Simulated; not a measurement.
# Formation energy and levels of the substitutional impurity S_O in SrLaAlO4 (I4mm), part 2 of 2

Wanted: the transition levels of a substitutional impurity in SrLaAlO4 (I4mm), from a cell of 28 host atoms with 1 O taken out and 1 S put in.

Place-levels on PBEsol runs: charge-transition levels and formation energies with image-charge correction and potential alignment at the atomic sites; PAW set soft_1.

So far. Step 6 (place-levels, PBEsol, cutoff 350): Under PBEsol the gap is 3.04 eV, (+1/0) 0.06, (0/−1) 3.12 (outside the gap) (with band filling) eV; the stage before (PBEsol) gave a gap of 3.05 eV and levels within 0.01 eV of these.

## 7. Levels against the band edges, PBEsol, cutoff 460

File qm1_M1.s3/input.yaml:

```yaml
crystal:
  checkpoint: "../qm1_M1.relax.run"
  host: checkpoint
total_charge: -1
basis:
  ecutwfc: 460
  xc_grid: 2
hamiltonian:
  xc: pbesol
  pseudopotentials: { kind: paw, paw: { folder: soft_1 }, xc_functional: pbe }
kpoints:
  mp_grid: { grid: [2, 2, 2], shift: [0.5, 0.5, 0.5] }
magnetization:
  spin_polarized: true
  initial_magnetization: 1
  spin_locking: { lock_magnetization: hard }
scf:
  occupations: { method: fermi_dirac, width: 0.01 }
  max_iter: 100
output:
  forces: true
  eigenvalues: true
  charged_corrections:
    epsilon: [4.33, 4.33, 4.43]
    static_epsilon: [22.4, 22.4, 18.57]
    defect_position: [0.419419, 0.419419, 0.677677]
checkpoint:
  write: "../qm1_M1.s3.run"
  compress: false
  write_wavefunctions: false
  write_every: 100000
```

It took 38 s on 4 threads of Arm Neoverse V1, shared host; peak memory 1.4 GiB; 2.4 min of CPU time.

File levels.s3.yaml:

```yaml
host:
  run: host.s3.run
states: [qm1_M1.s3.run, q0.s3.run, qp1_M1.s3.run]
geometry_from:
  qm1_M1.s3.run: qm1_M1.relax.run
  q0.s3.run: q0.relax.run
  qp1_M1.s3.run: qp1_M1.relax_smeared.run
  host.s3.run: host.relax.run
```

Launch:

```bash
$ dft place-levels levels.s3.yaml -- --threads 4 --pin off --max-ram 15073MiB
```

Numbers of over 12 decimals in the logs are rounded to 6 here.

Log:

```text
(+1/0) 0.058 eV above the valence edge, 2.986 eV under the conduction edge
[...]
edges by pbesol, gap 3.045 eV; the host is sampled to repeats of 17.17 Å
[... the lines on each state left out ...]
```

Elapsed: 0.15 s, on 4 threads.

Under PBEsol the gap is 3.04 eV, (+1/0) 0.06, (0/−1) 3.12 (outside the gap) (with band filling) eV; the stage before (PBEsol) gave a gap of 3.04 eV and levels within 0.00 eV of these.

## 8. Placing the levels, PBEsol, cutoff 600

qm1_M1.s4/input.yaml, as its differences from qm1_M1.s3/input.yaml of step 7:

```diff
@@ -5,3 +5,3 @@
 basis:
-  ecutwfc: 460
+  ecutwfc: 600
   xc_grid: 2
@@ -27,3 +27,3 @@
 checkpoint:
-  write: "../qm1_M1.s3.run"
+  write: "../qm1_M1.s4.run"
   compress: false
```

Run time: 51 s. Hardware: 4 threads; peak memory 1.9 GiB; 3.3 min of CPU time.

File levels.s4.yaml:

```yaml
host:
  run: host.s4.run
states: [qm1_M1.s4.run, q0.s4.run, qp1_M1.s4.run]
geometry_from:
  qm1_M1.s4.run: qm1_M1.relax.run
  q0.s4.run: q0.relax.run
  qp1_M1.s4.run: qp1_M1.relax_smeared.run
  host.s4.run: host.relax.run
```

Launch:

```bash
$ dft place-levels levels.s4.yaml -- --threads 4 --pin off --max-ram 15073MiB
```

Log:

```text
(+1/0) 0.058 eV above the valence edge, 2.986 eV under the conduction edge
[...]
edges by pbesol, gap 3.044 eV; the host is sampled to repeats of 17.17 Å
[... the lines on each state left out ...]
```

Run time: 0.16 s. Hardware: 4 threads.

Under PBEsol the gap is 3.04 eV, (+1/0) 0.06, (0/−1) 3.12 (outside the gap) (with band filling) eV; the stage before (PBEsol) gave a gap of 3.04 eV and levels within 0.00 eV of these.

## 9. Levels against the band edges, PBEsol, cutoff 700

qm1_M1.s5/input.yaml, as its differences from qm1_M1.s4/input.yaml of step 8:

```diff
@@ -5,3 +5,3 @@
 basis:
-  ecutwfc: 600
+  ecutwfc: 700
   xc_grid: 2
@@ -27,3 +27,3 @@
 checkpoint:
-  write: "../qm1_M1.s4.run"
+  write: "../qm1_M1.s5.run"
   compress: false
```

Elapsed: 61 s, on 4 threads; peak memory 2.3 GiB; 4 min of CPU time.

File levels.s5.yaml:

```yaml
host:
  run: host.s5.run
states: [qm1_M1.s5.run, q0.s5.run, qp1_M1.s5.run]
geometry_from:
  qm1_M1.s5.run: qm1_M1.relax.run
  q0.s5.run: q0.relax.run
  qp1_M1.s5.run: qp1_M1.relax_smeared.run
  host.s5.run: host.relax.run
```

Launch:

```bash
$ dft place-levels levels.s5.yaml -- --threads 4 --pin off --max-ram 15073MiB
```

Log:

```text
(+1/0) 0.058 eV above the valence edge, 2.986 eV under the conduction edge
[...]
edges by pbesol, gap 3.044 eV; the host is sampled to repeats of 17.17 Å
[... the lines on each state left out ...]
```

Elapsed: 0.15 s, on 4 threads.

Under PBEsol the gap is 3.04 eV, (+1/0) 0.06, (0/−1) 3.12 (outside the gap) (with band filling) eV; the stage before (PBEsol) gave a gap of 3.04 eV and levels within 0.00 eV of these.

## 10. The ladder

Levels between neighbouring charges, in eV above each run's own valence top:

|  | gap (eV) | (+1/0) | (0/−1) | CPU time a state at this stage (restarts are quicker than cold starts) |
| --- | --- | --- | --- | --- |
| PBEsol, 2×2×2 shifted mesh | 3.04 | 0.06 | 3.12 | 1.7 min |
| cutoff 250 eV | 3.04 | 0.05 | 3.06 | 56 s |
| cutoff 300 eV | 3.05 | 0.06 | 3.13 | 66 s |
| cutoff 350 eV | 3.04 | 0.06 | 3.12 | 76 s |
| cutoff 460 eV | 3.04 | 0.06 | 3.12 | 1.9 min |
| cutoff 600 eV | 3.04 | 0.06 | 3.12 | 2.7 min |
| cutoff 700 eV | 3.04 | 0.06 | 3.12 | 3.2 min |

Cost of the single points in the series (mean over the states), on Arm Neoverse V1, shared host:

| setting | threads | wall time | peak memory (GiB) | SCF cycles | plane waves |
| --- | --- | --- | --- | --- | --- |
| cutoff 250 eV | 4 | 15 s | 0.81 | 14 | 3159 |
| cutoff 300 eV | 4 | 17 s | 0.96 | 13 | 4141 |
| cutoff 350 eV | 4 | 20 s | 1.1 | 13 | 5211 |
| cutoff 460 eV | 4 | 30 s | 1.4 | 13 | 7775 |
| cutoff 600 eV | 4 | 41 s | 1.9 | 13 | 11647 |
| cutoff 700 eV | 4 | 49 s | 2.3 | 13 | 14739 |

## 11. What came out

```yaml
gap_of_the_host: 3.04 eV (PBEsol)
level_plus_1_over_0: 0.06 eV above the valence top
level_0_minus_1: 3.12 eV above the valence top, past the conduction bottom (3.55 eV above the valence top without the band-filling term)
lowest_of_the_charges_placed_just_above_the_valence_top_0p02_ev: +1
lowest_of_the_charges_placed_just_below_the_conduction_bottom_0p02_ev: 0
lowest_formation_energy_at_mid_gap_of_the_charges_run_elemental_references: 3.59 eV
```

What this shows: Of the charges placed (−1, 0 and +1), the lowest changes at 0.06 eV (+1/0) above the valence top, in a gap of 3.04 eV. (+1/0) lies nearer to a band edge than the share of the finite-size correction in it (0.36 eV), and that correction holds for a localised charge alone. (+1/0) lies 0.06 eV from a band edge, less than the doubt on such levels. Charges above +1 were not placed, so these runs say nothing of levels that involve them. States placed: +1 at 1 μB; 0 at 0 μB; −1 at 1 μB. Other spin states or structures, where not listed, weren't placed. The program finds carriers beyond a band edge of the host and adds a band-filling term at charge −1 (-0.43 eV); steps to such a charge show no bound level, and a defect level inside a band would be read the same way. Against the last setting (cutoff 700 eV) the levels differ by up to 0.06 eV at cutoff 250 eV, 0.01 eV at cutoff 300 eV, 0.00 eV at cutoff 350 eV, 0.00 eV at cutoff 460 eV, 0.00 eV at cutoff 600 eV; coarse members of the series are not the defect's levels. S is taken at its element; compounds, which aren't counted here, bound the chemical potentials and would shift these formation energies. The program doubts the alignment of potentials for at least one state, a sign that the cell is small. Limits: the images are only 6.8 Å apart; PBEsol makes the gap too small and tends to spread out bound carriers; where a gas molecule sets a chemical potential or the host's formation energy, its binding is uncorrected; spin–orbit coupling, which can matter with heavy atoms, is left out; force components of up to 0.54 eV/Å remain in a run at the final settings.

[Logs are printed without paths, hosts, clocks, repeated set-up lines and the standing remarks that a program may print on its own settings, such as how far it seeks lower states.]

[Hosts, paths, dates, database ids (printed as entryN), source tags and the programs' standing remarks are cut or masked in the printed files.]

[Where a table of states has a column of steps, it counts the stored structures, which are thinned; the runs took as many ionic steps or more.]

[A defect's name tells the site on which it was built; relaxed atoms can leave that site.]

[For some hosts the program warned that the k-mesh of the response run may be too coarse for force constants and the static dielectric constant; such warnings are not shown here.]
